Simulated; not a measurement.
# Calculated records

## Be (P6_3/mmc, 2 atoms in the cell): from the cell to its phonons

The structure is hexagonal, space group P6_3/mmc (No. 194). Conventional cell: a = 2.257 Å, b = 2.257 Å, c = 3.553 Å, α = 90.00°, β = 90.00°, γ = 120.00°. Be has 12 Be at 2.20 to 2.26 Å nearest.

```
method                                                  : DFT PBEsol, scalar-relativistic, plane waves, PAW
program                                                 : unnamed code
settings of one run                                     : cutoff 420 eV, 24×24×12 k-mesh, 6×6×4 q-mesh, Methfessel-Paxton occupations, smearing width 0.2 eV
cost                                                    : 5 runs, 3.7 min in all on 4 threads of Arm Neoverse V1, shared host (the runs of this entry)
notes                                                   : With no gap, or one that is small against the smearing, the frequencies hang on the k mesh and the smearing, most of all near Kohn anomalies. These are harmonic frequencies at zero temperature: anharmonic shifts, linewidths and thermal expansion are left out.
space group after relaxation (within 0.01 Å)            : P6_3/mmc
volume per atom                                         : 7.84 Å³
electronic character                                    : no gap on this mesh
highest optical mode at the zone centre (no LO-TO term) : 702 cm⁻¹
lowest optical zone-centre mode                         : 466 cm⁻¹
lowest mode on the q mesh (acoustic modes at Γ apart)   : 206 cm⁻¹
highest frequency on the path or at a solved wavevector : 702 cm⁻¹
zero-point energy per atom                              : 94.5 meV
heat capacity at 300 K                                  : 15.5 J/(mol atoms K)
vibrational entropy at 300 K                            : 8.99 J/(mol atoms K)
Debye temperature (second moment)                       : 967 K
imaginary modes on the 6×6×4 q mesh                     : none
```

The structure is a minimum as far as tested: no mode is imaginary at the 21 irreducible wavevectors of the 6×6×4 mesh, and the softest away from the acoustic zeros lies at 206 cm⁻¹. The optical modes at Γ span 466 to 702 cm⁻¹.

[Logs are printed without paths, hosts, clocks, repeated set-up lines and the standing remarks that a program may print on its own settings, such as how far it seeks lower states.]

[Hosts, paths, dates, database ids (printed as entryN), source tags and the programs' standing remarks are cut or masked in the printed files.]
